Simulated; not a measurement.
## The self-interstitial Na_i (6-fold void) in Na2WO4 (Fd-3m) at charge −1

Aim: the structure, spin and electronic states of Na_i (6-fold void) in Na2WO4 (Fd-3m) with charge −1. The model is a cell of 56 host atoms with 1 Na put in.

Main program and level: unnamed code; plane-wave PAW DFT, PBEsol; relaxation and single points of a defect supercell at fixed charge in a uniform background.

## 1. The starting structure

The cell holds 57 atoms: 17 Na, 8 W and 32 O. Its edges and angles: a = 9.109 Å, b = 9.109 Å, c = 9.109 Å, α = 90.0°, β = 90.0°, γ = 90.0°. It derives from Na2WO4 (space group Fd-3m). Nearest the centre at fractional (0.625, 0.398, 0.352): Na57 at 0.00 Å, O31 at 1.99 Å, O52 at 1.99 Å, W19 at 1.99 Å, W24 at 1.99 Å, O39 at 2.20 Å, O53 at 2.20 Å, O47 at 2.39 Å. The cell carries charge −1.

Screening for the image-charge correction: ε∞ = 2.87, ε0 = 6.09, from a response run on this crystal (DFPT, PBEsol) at that run's own cell.

The cell's shortest repeat is 9.1 Å.

## 2. Relaxation, PBEsol

Random displacements of about 0.05 Å break the site symmetry at the start, so that the relaxation can reach a distorted minimum if there is one. Forces are taken at one point at (¼, ¼, ¼). The cell holds 1 electron more than the neutral one, with a uniform background that keeps it neutral on the whole.

A first try with fixed occupations did not converge (132 cycles in all, 70 s). This run has a Fermi–Dirac width of 0.01 eV.

File qm1.relax_smeared/input.yaml:

```yaml
crystal:
  lattice:
    - [9.1091061, 0.0, 0.0]
    - [0.0, 9.1091061, 0.0]
    - [0.0, 0.0, 9.1091061]
  atoms:
    - { symbol: Na, position: [0.125, 0.375, 0.375] }
    - { symbol: Na, position: [0.125, 0.875, 0.875] }
    - { symbol: Na, position: [0.625, 0.375, 0.875] }
    - { symbol: Na, position: [0.625, 0.875, 0.375] }
    - { symbol: Na, position: [0.375, 0.125, 0.375] }
    - { symbol: Na, position: [0.375, 0.625, 0.875] }
    - { symbol: Na, position: [0.875, 0.125, 0.875] }
    - { symbol: Na, position: [0.875, 0.625, 0.375] }
    - { symbol: Na, position: [0.375, 0.375, 0.125] }
    - { symbol: Na, position: [0.375, 0.875, 0.625] }
    - { symbol: Na, position: [0.875, 0.375, 0.625] }
    - { symbol: Na, position: [0.875, 0.875, 0.125] }
    - { symbol: Na, position: [0.125, 0.125, 0.125] }
    - { symbol: Na, position: [0.125, 0.625, 0.625] }
    - { symbol: Na, position: [0.625, 0.125, 0.625] }
    - { symbol: Na, position: [0.625, 0.625, 0.125] }
    - { symbol: W, position: [0.25, 0.25, 0.75] }
    - { symbol: W, position: [0.25, 0.75, 0.25] }
    - { symbol: W, position: [0.75, 0.25, 0.25] }
    - { symbol: W, position: [0.75, 0.75, 0.75] }
    - { symbol: W, position: [0.0, 0.0, 0.5] }
    - { symbol: W, position: [0.0, 0.5, 0.0] }
    - { symbol: W, position: [0.5, 0.0, 0.0] }
    - { symbol: W, position: [0.5, 0.5, 0.5] }
    - { symbol: O, position: [0.36328797, 0.13671203, 0.63671203] }
    - { symbol: O, position: [0.36328797, 0.63671203, 0.13671203] }
    - { symbol: O, position: [0.86328797, 0.13671203, 0.13671203] }
    - { symbol: O, position: [0.86328797, 0.63671203, 0.63671203] }
    - { symbol: O, position: [0.13671203, 0.36328797, 0.63671203] }
    - { symbol: O, position: [0.13671203, 0.86328797, 0.13671203] }
    - { symbol: O, position: [0.63671203, 0.36328797, 0.13671203] }
    - { symbol: O, position: [0.63671203, 0.86328797, 0.63671203] }
    - { symbol: O, position: [0.13671203, 0.13671203, 0.86328797] }
    - { symbol: O, position: [0.13671203, 0.63671203, 0.36328797] }
    - { symbol: O, position: [0.63671203, 0.13671203, 0.36328797] }
    - { symbol: O, position: [0.63671203, 0.63671203, 0.86328797] }
    - { symbol: O, position: [0.36328797, 0.36328797, 0.86328797] }
    - { symbol: O, position: [0.36328797, 0.86328797, 0.36328797] }
    - { symbol: O, position: [0.86328797, 0.36328797, 0.36328797] }
    - { symbol: O, position: [0.86328797, 0.86328797, 0.86328797] }
    - { symbol: O, position: [0.38671203, 0.11328797, 0.11328797] }
    - { symbol: O, position: [0.38671203, 0.61328797, 0.61328797] }
    - { symbol: O, position: [0.88671203, 0.11328797, 0.61328797] }
    - { symbol: O, position: [0.88671203, 0.61328797, 0.11328797] }
    - { symbol: O, position: [0.11328797, 0.38671203, 0.11328797] }
    - { symbol: O, position: [0.11328797, 0.88671203, 0.61328797] }
    - { symbol: O, position: [0.61328797, 0.38671203, 0.61328797] }
    - { symbol: O, position: [0.61328797, 0.88671203, 0.11328797] }
    - { symbol: O, position: [0.11328797, 0.11328797, 0.38671203] }
    - { symbol: O, position: [0.11328797, 0.61328797, 0.88671203] }
    - { symbol: O, position: [0.61328797, 0.11328797, 0.88671203] }
    - { symbol: O, position: [0.61328797, 0.61328797, 0.38671203] }
    - { symbol: O, position: [0.38671203, 0.38671203, 0.38671203] }
    - { symbol: O, position: [0.38671203, 0.88671203, 0.88671203] }
    - { symbol: O, position: [0.88671203, 0.38671203, 0.88671203] }
    - { symbol: O, position: [0.88671203, 0.88671203, 0.38671203] }
  supercell: [1, 1, 1]
  defects:
    - { interstitial: { symbol: Na, position: [0.625, 0.398085, 0.351915] } }
total_charge: -1
basis:
  ecutwfc: 420
  xc_grid: 2
hamiltonian:
  xc: pbesol
kpoints:
  mp_grid: { grid: [1, 1, 1], shift: [0.25, 0.25, 0.25] }
scf:
  occupations: { method: fermi_dirac, width: 0.01 }
  max_iter: 100
output:
  forces: true
  charged_corrections: { epsilon: 2.87, static_epsilon: 6.09 }
relax:
  f_tol: 0.02
  max_steps: 80
  random_displacement: { amplitude: 0.05, seed: 3670 }
checkpoint:
  write: "../qm1.relax_smeared.run"
  compress: false
  write_wavefunctions: true
  write_every: 100000
```

The run is started by

```sh
dft run input.yaml --threads 4 --pin off --max-ram 7536MiB --backend cpu --events-out ev --progress --plain --runs-dir out
```

Numbers of over 12 decimals in the logs are rounded to 6 here.

Log:

```text
[... repeated set-up lines and file paths are left out, and long positions are rounded to six places ...]
Engine: dft, aarch64-unknown-linux-gnu
Pseudopotentials: kind: paw
Pseudopotential: Na, paw, valence charge 9, recommended cutoff 420 eV (normal), Na.paw
Pseudopotential: W, paw, valence charge 14, recommended cutoff 420 eV (normal), W.paw
Pseudopotential: O, paw, valence charge 6, recommended cutoff 420 eV (normal), O.paw
Functional definition: PBEsol
  exchange = pbesol_x
  correlation = pbesol_c
Crystal: 57 atoms, lattice volume = 755.835 Å³
Basis set: ecut = 420 eV, 14771 PW (Γ), exchange–correlation on 128×128×128 points (8 copies of the dense FFT grid, shifted against one another)
Bands: 286, of which v1, the nominal top of the filled ones, is band 229 counted from 1 (228 counted from 0)
Symmetry: 1 space group operations
k-points: 1
Non-local potential: Na, projectors of the file, l = 0: 3, l = 1: 2, l = 2: 1
Non-local potential: W, projectors of the file, l = 0: 3, l = 1: 2, l = 2: 2, l = 3: 1
Non-local potential: O, projectors of the file, l = 0: 2, l = 1: 2, l = 2: 1
PAW form: soft (Blöchl's): semilocal exchange-correlation on the pseudo side does not see the compensation charge
PAW frozen core: Na, regenerated for the run's functional, and the local potential with it (the file was generated under x = pbe(κ = 0.804, μ = 0.219515), c = pbe(β = 0.066725))
PAW frozen core: W, regenerated for the run's functional, and the local potential with it (the file was generated under x = pbe(κ = 0.804, μ = 0.219515), c = pbe(β = 0.066725))
PAW frozen core: O, regenerated for the run's functional, and the local potential with it (the file was generated under x = pbe(κ = 0.804, μ = 0.219515), c = pbe(β = 0.066725))
PAW one-centre angular grid: Na, 110 points (default); XC on 64 Gauss nodes
PAW one-centre angular grid: W, 590 points (default); XC on 64 Gauss nodes
PAW one-centre angular grid: O, 110 points (default); XC on 64 Gauss nodes
Initial density: superposition of atomic densities (neutral atoms scaled as one to the charged cell's electrons: chi_scale 0, normalization atom), corrected by the library's trained network
Initial wavefunctions: pseudopotential atomic-orbital guess
Functional: x = pbesol(κ = 0.804, μ = 0.123457), c = pbesol(β = 0.046)
SCF iter   1: F=—  HF=-125111.398170 eV  |F-HF|=—  |Δ(HF+E_count)|=         —  Δρ=2.84e-2  dr2=1.01e1  ethr=1.77e-3  ⟨swp⟩=6.0  Hψ=1002  notcnv=0  defer=38
preconditioner: auto → LDOS  [insulator: Δε(μ)=0.057 eV  Ē_g=16.219 eV  σ=0.010 eV  W_gap=0.89  n_scr=202 (ndim 8)  ℏωp=25.4 eV  f_vac=0.049  D(μ)=20.54/eV (n_scr^D=146)  ε∞_Penn≈3.5  β→1.0]
SCF iter   2: F=—  HF=-125112.312900 eV  |F-HF|=—  |Δ(HF+E_count)|=   9.15e-1  Δρ=4.17e-2  dr2=1.49e1  ethr=1.77e-3  ⟨swp⟩=2.0  Hψ=525  notcnv=0  defer=41
SCF iter   3: F=—  HF=-125111.096588 eV  |F-HF|=—  |Δ(HF+E_count)|=    1.22e0  Δρ=2.60e-2  dr2=9.56e0  ethr=1.77e-3  ⟨swp⟩=2.0  Hψ=342  notcnv=0  defer=43
SCF iter   4: F=—  HF=-125110.688586 eV  |F-HF|=—  |Δ(HF+E_count)|=   4.08e-1  Δρ=1.98e-2  dr2=7.92e0  ethr=1.77e-3  ⟨swp⟩=7.0  Hψ=699  notcnv=0  defer=40
SCF iter   5: F=—  HF=-125110.322895 eV  |F-HF|=—  |Δ(HF+E_count)|=   3.66e-1  Δρ=1.61e-2  dr2=5.01e0  ethr=1.73e-3  ⟨swp⟩=2.0  Hψ=258  notcnv=0  defer=40
SCF iter   6: F=—  HF=-125110.233982 eV  |F-HF|=—  |Δ(HF+E_count)|=   8.89e-2  Δρ=9.64e-3  dr2=1.80e0  ethr=1.09e-3  ⟨swp⟩=1.0  Hψ=246  notcnv=0  defer=40
SCF iter   7: F=—  HF=-125110.221497 eV  |F-HF|=—  |Δ(HF+E_count)|=   1.25e-2  Δρ=1.17e-2  dr2=2.93e0  ethr=3.92e-4  ⟨swp⟩=2.0  Hψ=264  notcnv=0  defer=40
SCF iter   8: F=—  HF=-125110.167389 eV  |F-HF|=—  |Δ(HF+E_count)|=   5.41e-2  Δρ=4.85e-3  dr2=4.37e-1  ethr=3.92e-4  ⟨swp⟩=1.0  Hψ=329  notcnv=0  defer=40
SCF iter   9: F=—  HF=-125110.166822 eV  |F-HF|=—  |Δ(HF+E_count)|=   5.67e-4  Δρ=4.69e-3  dr2=4.14e-1  ethr=9.53e-5  ⟨swp⟩=1.0  Hψ=245  notcnv=0  defer=40
SCF iter  10: F=—  HF=-125110.168238 eV  |F-HF|=—  |Δ(HF+E_count)|=   1.42e-3  Δρ=7.49e-3  dr2=1.14e0  ethr=9.03e-5  ⟨swp⟩=1.0  Hψ=245  notcnv=0  defer=40  recentre
SCF iter  11: F=—  HF=-125110.158448 eV  |F-HF|=—  |Δ(HF+E_count)|=   9.79e-3  Δρ=4.47e-3  dr2=3.08e-1  ethr=9.03e-5  ⟨swp⟩=1.0  Hψ=245  notcnv=0  defer=40
SCF iter  12: F=—  HF=-125110.154338 eV  |F-HF|=—  |Δ(HF+E_count)|=   4.11e-3  Δρ=2.23e-3  dr2=5.99e-2  ethr=6.73e-5  ⟨swp⟩=1.0  Hψ=245  notcnv=0  defer=40
SCF iter  13: F=—  HF=-125110.152026 eV  |F-HF|=—  |Δ(HF+E_count)|=   2.31e-3  Δρ=1.58e-3  dr2=3.70e-2  ethr=1.31e-5  ⟨swp⟩=1.0  Hψ=245  notcnv=0  defer=41
SCF iter  14: F=—  HF=-125110.150962 eV  |F-HF|=—  |Δ(HF+E_count)|=   1.06e-3  Δρ=7.94e-4  dr2=8.03e-3  ethr=8.09e-6  ⟨swp⟩=1.0  Hψ=245  notcnv=0  defer=41
SCF iter  15: F=—  HF=-125110.158481 eV  |F-HF|=—  |Δ(HF+E_count)|=   7.52e-3  Δρ=3.67e-4  dr2=1.58e-3  ethr=1.75e-6  ⟨swp⟩=1.0  Hψ=286  notcnv=0  defer=41
SCF iter  16: F=—  HF=-125110.158443 eV  |F-HF|=—  |Δ(HF+E_count)|=   3.70e-5  Δρ=2.50e-4  dr2=7.21e-4  ethr=3.46e-7  ⟨swp⟩=1.0  Hψ=245  notcnv=0  defer=41
SCF iter  17: F=—  HF=-125110.158450 eV  |F-HF|=—  |Δ(HF+E_count)|=   6.54e-6  Δρ=2.11e-4  dr2=6.97e-4  ethr=1.57e-7  ⟨swp⟩=1.0  Hψ=245  notcnv=0  defer=41
SCF iter  18: F=—  HF=-125110.158439 eV  |F-HF|=—  |Δ(HF+E_count)|=   1.14e-5  Δρ=1.69e-4  dr2=5.50e-4  ethr=1.52e-7  ⟨swp⟩=1.0  Hψ=245  notcnv=0  defer=41
SCF iter  19: F=—  HF=-125110.158437 eV  |F-HF|=—  |Δ(HF+E_count)|=   1.35e-6  Δρ=8.39e-5  dr2=9.49e-5  ethr=1.20e-7  ⟨swp⟩=1.0  Hψ=245  notcnv=0  defer=41
SCF iter  20: F=—  HF=-125110.158439 eV  |F-HF|=—  |Δ(HF+E_count)|=   1.46e-6  Δρ=4.99e-5  dr2=3.57e-5  ethr=2.07e-8  ⟨swp⟩=1.0  Hψ=245  notcnv=0  defer=41
SCF iter  21: F=—  HF=-125110.158440 eV  |F-HF|=—  |Δ(HF+E_count)|=   1.39e-6  Δρ=3.14e-5  dr2=1.24e-5  ethr=7.80e-9  ⟨swp⟩=1.0  Hψ=245  notcnv=0  defer=41
SCF iter  22: F=—  HF=-125110.158441 eV  |F-HF|=—  |Δ(HF+E_count)|=   4.20e-7  Δρ=2.64e-5  dr2=1.25e-5  ethr=2.18e-9  ⟨swp⟩=3.0  Hψ=741  notcnv=0
SCF iter  23: F=-125110.158439 eV  HF=-125110.158441 eV  |F-HF|=1.39e-6  |Δ(HF+E_count)|=   1.26e-8  Δρ=1.55e-5  dr2=2.52e-6  ethr=2.18e-9  ⟨swp⟩=2.0  Hψ=543  notcnv=0
SCF 1 converged in 23 iterations: F = -125110.158439 eV  dr2 = 2.52e-6
  greatest PAW one-centre occupation: 1.020 electrons in one spin orbital (limit 2), on the Na atom at site 56 (counted from 0), in its partial waves of l = 1
relax step   1: F+E_penalty+E_count = -125110.15843913 eV  Δ(F+E_penalty+E_count) = +0.000e0 eV  max|allowed force component| = 1.027e1 eV/Å  Δτ_max = 0.0000 Å  (23 SCF iters, dr2 threshold 1.00e-5 eV, accepted)
[...]
relax step  31: F+E_penalty+E_count = -125116.72019317 eV  Δ(F+E_penalty+E_count) = -3.719e-2 eV  max|allowed force component| = 3.547e-1 eV/Å  Δτ_max = 0.0861 Å  (9 SCF iters, dr2 threshold 9.86e-6 eV, accepted)
relax step  32: F+E_penalty+E_count = -125116.80258201 eV  Δ(F+E_penalty+E_count) = -8.239e-2 eV  max|allowed force component| = 7.093e-1 eV/Å  Δτ_max = 0.1938 Å  (9 SCF iters, dr2 threshold 5.53e-5 eV, accepted)
relax step  33: F+E_penalty+E_count = -125117.05324105 eV  Δ(F+E_penalty+E_count) = -2.507e-1 eV  max|allowed force component| = 1.072e0 eV/Å  Δτ_max = 0.1957 Å  (8 SCF iters, dr2 threshold 1.00e-4 eV, accepted)
relax step  34: F+E_penalty+E_count = -125117.26674147 eV  Δ(F+E_penalty+E_count) = -2.135e-1 eV  max|allowed force component| = 8.512e-1 eV/Å  Δτ_max = 0.1943 Å  (7 SCF iters, dr2 threshold 1.00e-4 eV, accepted)
relax step  35: F+E_penalty+E_count = -125117.54156928 eV  Δ(F+E_penalty+E_count) = -2.748e-1 eV  max|allowed force component| = 7.005e-1 eV/Å  Δτ_max = 0.1933 Å  (7 SCF iters, dr2 threshold 1.00e-4 eV, accepted)
relax step  36: F+E_penalty+E_count = -125117.67929894 eV  Δ(F+E_penalty+E_count) = -1.377e-1 eV  max|allowed force component| = 2.978e-1 eV/Å  Δτ_max = 0.2000 Å  (7 SCF iters, dr2 threshold 1.00e-4 eV, accepted)
relax step  37: F+E_penalty+E_count = -125117.70548744 eV  Δ(F+E_penalty+E_count) = -2.619e-2 eV  max|allowed force component| = 3.124e-1 eV/Å  Δτ_max = 0.1647 Å  (7 SCF iters, dr2 threshold 1.60e-5 eV, accepted)
relax step  38: F+E_penalty+E_count = -125117.72997612 eV  Δ(F+E_penalty+E_count) = -2.449e-2 eV  max|allowed force component| = 7.527e-1 eV/Å  Δτ_max = 0.1549 Å  (7 SCF iters, dr2 threshold 1.76e-5 eV, accepted)
relax step  39: F+E_penalty+E_count = -125117.75747472 eV  Δ(F+E_penalty+E_count) = -2.750e-2 eV  max|allowed force component| = 1.961e-1 eV/Å  Δτ_max = 0.0422 Å  (6 SCF iters, dr2 threshold 1.00e-4 eV, accepted)
relax step  40: F+E_penalty+E_count = -125117.76240585 eV  Δ(F+E_penalty+E_count) = -4.931e-3 eV  max|allowed force component| = 5.312e-2 eV/Å  Δτ_max = 0.0257 Å  (6 SCF iters, dr2 threshold 2.61e-6 eV, accepted)
relax step  41: F+E_penalty+E_count = -125117.76210163 eV  Δ(F+E_penalty+E_count) = +3.042e-4 eV  max|allowed force component| = 8.343e-2 eV/Å  Δτ_max = 0.0063 Å  (9 SCF iters, rejected (line search))
SCF iter   1: F=—  HF=-125117.760683 eV  |F-HF|=—  |Δ(HF+E_count)|=         —  Δρ=3.98e-4  dr2=7.95e-4  ethr=1.57e-6  ⟨swp⟩=5.0  Hψ=658  notcnv=0  defer=43
SCF iter   2: F=—  HF=-125117.760535 eV  |F-HF|=—  |Δ(HF+E_count)|=   1.47e-4  Δρ=2.31e-4  dr2=2.19e-4  ethr=1.74e-7  ⟨swp⟩=2.0  Hψ=428  notcnv=0  defer=43
SCF iter   3: F=—  HF=-125117.760479 eV  |F-HF|=—  |Δ(HF+E_count)|=   5.65e-5  Δρ=1.10e-4  dr2=8.52e-5  ethr=4.78e-8  ⟨swp⟩=2.0  Hψ=342  notcnv=0  defer=43
SCF iter   4: F=—  HF=-125117.762662 eV  |F-HF|=—  |Δ(HF+E_count)|=   2.18e-3  Δρ=2.29e-5  dr2=2.45e-6  ethr=1.86e-8  ⟨swp⟩=2.0  Hψ=464  notcnv=0  defer=43
SCF iter   5: F=—  HF=-125117.762664 eV  |F-HF|=—  |Δ(HF+E_count)|=   1.74e-6  Δρ=1.38e-5  dr2=1.37e-6  ethr=5.35e-10  ⟨swp⟩=2.0  Hψ=451  notcnv=0  defer=43
SCF iter   6: F=—  HF=-125117.762664 eV  |F-HF|=—  |Δ(HF+E_count)|=   2.02e-8  Δρ=7.02e-6  dr2=4.01e-7  ethr=2.98e-10  ⟨swp⟩=2.0  Hψ=352  notcnv=0  defer=43
SCF iter   7: F=-125117.762664 eV  HF=-125117.762664 eV  |F-HF|=1.82e-8  |Δ(HF+E_count)|=   4.58e-8  Δρ=2.15e-6  dr2=3.85e-8  ethr=2.18e-11  ⟨swp⟩=2.0  Hψ=858  notcnv=0
SCF 42 converged in 7 iterations: F = -125117.762664 eV  dr2 = 3.85e-8
relax step  42: F+E_penalty+E_count = -125117.76266379 eV  Δ(F+E_penalty+E_count) = -2.579e-4 eV  max|allowed force component| = 2.881e-3 eV/Å  Δτ_max = 0.0030 Å  (7 SCF iters, accepted)
NSCF: frozen V_eff on 1 k-points
the band table was solved once a step of the walk had ended and its energy, with any forces and stress, was formed, with the checks that follow a solve (1014 applications of the Hamiltonian). They found nothing against the state; [...]
SCF converged after 7 iterations
Free energy (F): -125117.762664 eV
Harris-Foulkes:  -125117.762664 eV  (|F-HF|=1.82e-8)
Internal energy: -125117.762664 eV  (E = F + TS)
E sigma→0 (E₀):  -125117.762664 eV
Fermi energy:    8.996564 eV
--- Per-component energies (eV) ---
  E_band       = -5856.897596
  E_kinetic    = 11243.121773
  E_local      = -41452.940285  (includes V_loc(G=0)·N_el)
  E_nonlocal   = 3542.144917
  E_hartree    = 14679.922545
  E_xc         = -5103.419606
  E_vxc        = -5739.199480  (∫ρ·V_xc dr)
  E_paw        = -76666.300358  (= ΣΔE_a)
  E_vpaw       = -2809.947207  (= ΣTr[D̂ρ^β])
  E_aug_tail   = 0.077714  (compensation charges beyond the density's cutoff)
  E_ewald      = -31364.202708
  E_core_change = 3.833345  (= ΣΔE_core)
  E_smearing   = -0.000000  (= −TS)
  E_closure    = -0.000000  (closes the sum)
  E_deformation_potential = -14.543803  (in the stress; not in F)
  Σ components = -125117.762664   (vs F -125117.762664, Δ=0.00e0)
--- Forces (eV/Å), atoms counted from 1 ---
  atom   1  Na     0.00018444    -0.00044419     0.00073235
  atom   2  Na     0.00050644     0.00088733     0.00092729
  [... 13 atoms left out ...]
  atom  16  Na    -0.00049062     0.00051469     0.00074242
  [... 2 atoms left out ...]
  atom  19  W     -0.00044631    -0.00151229    -0.00030525
  [... 4 atoms left out ...]
  atom  24  W     -0.00154015    -0.00078541     0.00061196
  [... 6 atoms left out ...]
  atom  31  O     -0.00069930     0.00064542    -0.00035986
  [... 3 atoms left out ...]
  atom  35  O      0.00066243    -0.00031262    -0.00058903
  [... 3 atoms left out ...]
  atom  39  O      0.00088497     0.00074480    -0.00002317
  [... 7 atoms left out ...]
  atom  47  O      0.00193856    -0.00206701     0.00247558
  [... 4 atoms left out ...]
  atom  52  O     -0.00006478     0.00009524     0.00044328
  atom  53  O      0.00061647     0.00117103    -0.00288031
  [... 3 atoms left out ...]
  atom  57  Na    -0.00082785     0.00135563    -0.00101596
  max |Σ_I F_I| component: 2.00e-4 eV/Å
--- Charged-cell corrections in eV (Makov–Payne, q = -1.000 e, ε = 6.090) ---
  F (periodic)     = -125117.762664  (uncorrected; the corrections below are reported, never added to it)
  E_corr1          = +0.368242  (monopole, q²α_M/2εL)
  F Makov-Payne    = -125117.394422  (F + E_corr1; no measured alignment; for a localised charge, not one spread in a band: unchecked)
  no potential alignment in this run, which stands beside a crystal: run the host's input off dft write-host-input, and read the two finished runs by dft place-levels (neither reads a slab, a wire or a sheet, whose cell leaves a vacuum)
--- Band table (eV) ---
  k-point 0: bands = ["-68.5469", "-68.5466", "-68.5413", "-68.5409", [... 278 left out ...] "14.6386", "14.8331", "14.8602", "14.9583"]
--- Relaxed structure (42 steps of the walk, 40 accepted, 0 SCFs on fresh bases) ---
  F+E_penalty+E_count = -125117.76266379 eV   max|allowed force component| = 2.881e-3 eV/Å
  atoms:
    - { symbol: Na, position: [0.115566, 0.360547, 0.374898] }
    - { symbol: Na, position: [0.133511, 0.858158, 0.902306] }
    [... 13 atoms left out ...]
    - { symbol: Na, position: [0.625664, 0.622454, 0.112693] }
    [... 2 atoms left out ...]
    - { symbol: W, position: [0.751681, 0.245939, 0.245323] }
    [... 4 atoms left out ...]
    - { symbol: W, position: [0.418335, 0.521259, 0.474388] }
    [... 6 atoms left out ...]
    - { symbol: O, position: [0.640619, 0.357533, 0.130165] }
    [... 3 atoms left out ...]
    - { symbol: O, position: [0.638179, 0.134501, 0.357992] }
    [... 3 atoms left out ...]
    - { symbol: O, position: [0.863068, 0.361619, 0.360250] }
    [... 7 atoms left out ...]
    - { symbol: O, position: [0.585700, 0.428082, 0.567338] }
    [... 4 atoms left out ...]
    - { symbol: O, position: [0.540210, 0.643986, 0.351510] }
    - { symbol: O, position: [0.359498, 0.358034, 0.375245] }
    [... 3 atoms left out ...]
    - { symbol: Na, position: [0.740667, 0.559649, 0.434956] }
```

It took 6.1 min on 4 threads of Arm Neoverse V2, shared host; peak memory 1.5 GiB.

Relaxation path (22 of 42):

| step | energy less that of the first step (eV) | largest force component (eV/Å) |
| --- | --- | --- |
| 1 | 0.0000 | 10.2731 |
| 3 | -5.3946 | 0.6539 |
| 5 | -5.9517 | 0.8826 |
| 7 | -6.0956 | 0.1584 |
| 9 | -6.1030 | 0.0439 |
| 11 | -6.1071 | 0.0580 |
| 13 | -6.1110 | 0.0823 |
| 15 | -6.1332 | 0.2075 |
| 17 | -6.1658 | 0.2083 |
| 19 | -6.1818 | 0.1518 |
| 21 | -6.2007 | 0.1998 |
| 22 | -6.2399 | 0.1363 |
| 24 | -6.3432 | 0.1836 |
| 26 | -6.4076 | 0.2180 |
| 28 | -6.4594 | 0.2630 |
| 30 | -6.5246 | 0.1498 |
| 32 | -6.6441 | 0.7093 |
| 34 | -7.1083 | 0.8512 |
| 36 | -7.5209 | 0.2978 |
| 38 | -7.5715 | 0.7527 |
| 40 | -7.6040 | 0.0531 |
| 42 | -7.6042 | 0.0029 |

Relaxation steps 16, 41 were tried and not accepted.

The atoms that moved most (Å, from the sites as typed, ahead of the random displacement, the mean shift of all atoms taken out):

| atom | dx | dy | dz | length |
| --- | --- | --- | --- | --- |
| Na57 | 1.053 | 1.467 | 0.761 | 1.960 |
| Na8 | 1.144 | 0.528 | -0.558 | 1.378 |
| W24 | -0.744 | 0.189 | -0.229 | 0.801 |
| O52 | -0.666 | 0.275 | -0.316 | 0.787 |
| O34 | 0.586 | -0.347 | 0.308 | 0.748 |
| W18 | 0.664 | -0.260 | 0.221 | 0.747 |
| O30 | 0.171 | -0.444 | 0.406 | 0.625 |
| O47 | -0.252 | 0.372 | -0.414 | 0.611 |

The largest force component ends at 0.0029 eV/Å, within the tolerance of 0.02 eV/Å. The energy fell by 7.60 eV, counted from the randomly displaced start.

Neighbours of Na57 at the end:

| atom | distance (Å) |
| --- | --- |
| O52 | 2.122 |
| O47 | 2.210 |
| O39 | 2.227 |
| O28 | 2.230 |
| Na11 | 2.743 |
| Na8 | 2.848 |
| W24 | 2.979 |
| Na16 | 3.169 |
| Na4 | 3.173 |
| O44 | 3.202 |
| O56 | 3.217 |

(Part 1 of 2 ends here.)

[Logs are printed without paths, hosts, clocks, repeated set-up lines and the standing remarks that a program may print on its own settings, such as how far it seeks lower states.]

[Hosts, paths, dates, database ids (printed as entryN), source tags and the programs' standing remarks are cut or masked in the printed files.]

[A defect's name tells the site on which it was built; relaxed atoms can leave that site.]

[For some hosts the program warned that the k-mesh of the response run may be too coarse for force constants and the static dielectric constant; such warnings are not shown here.]
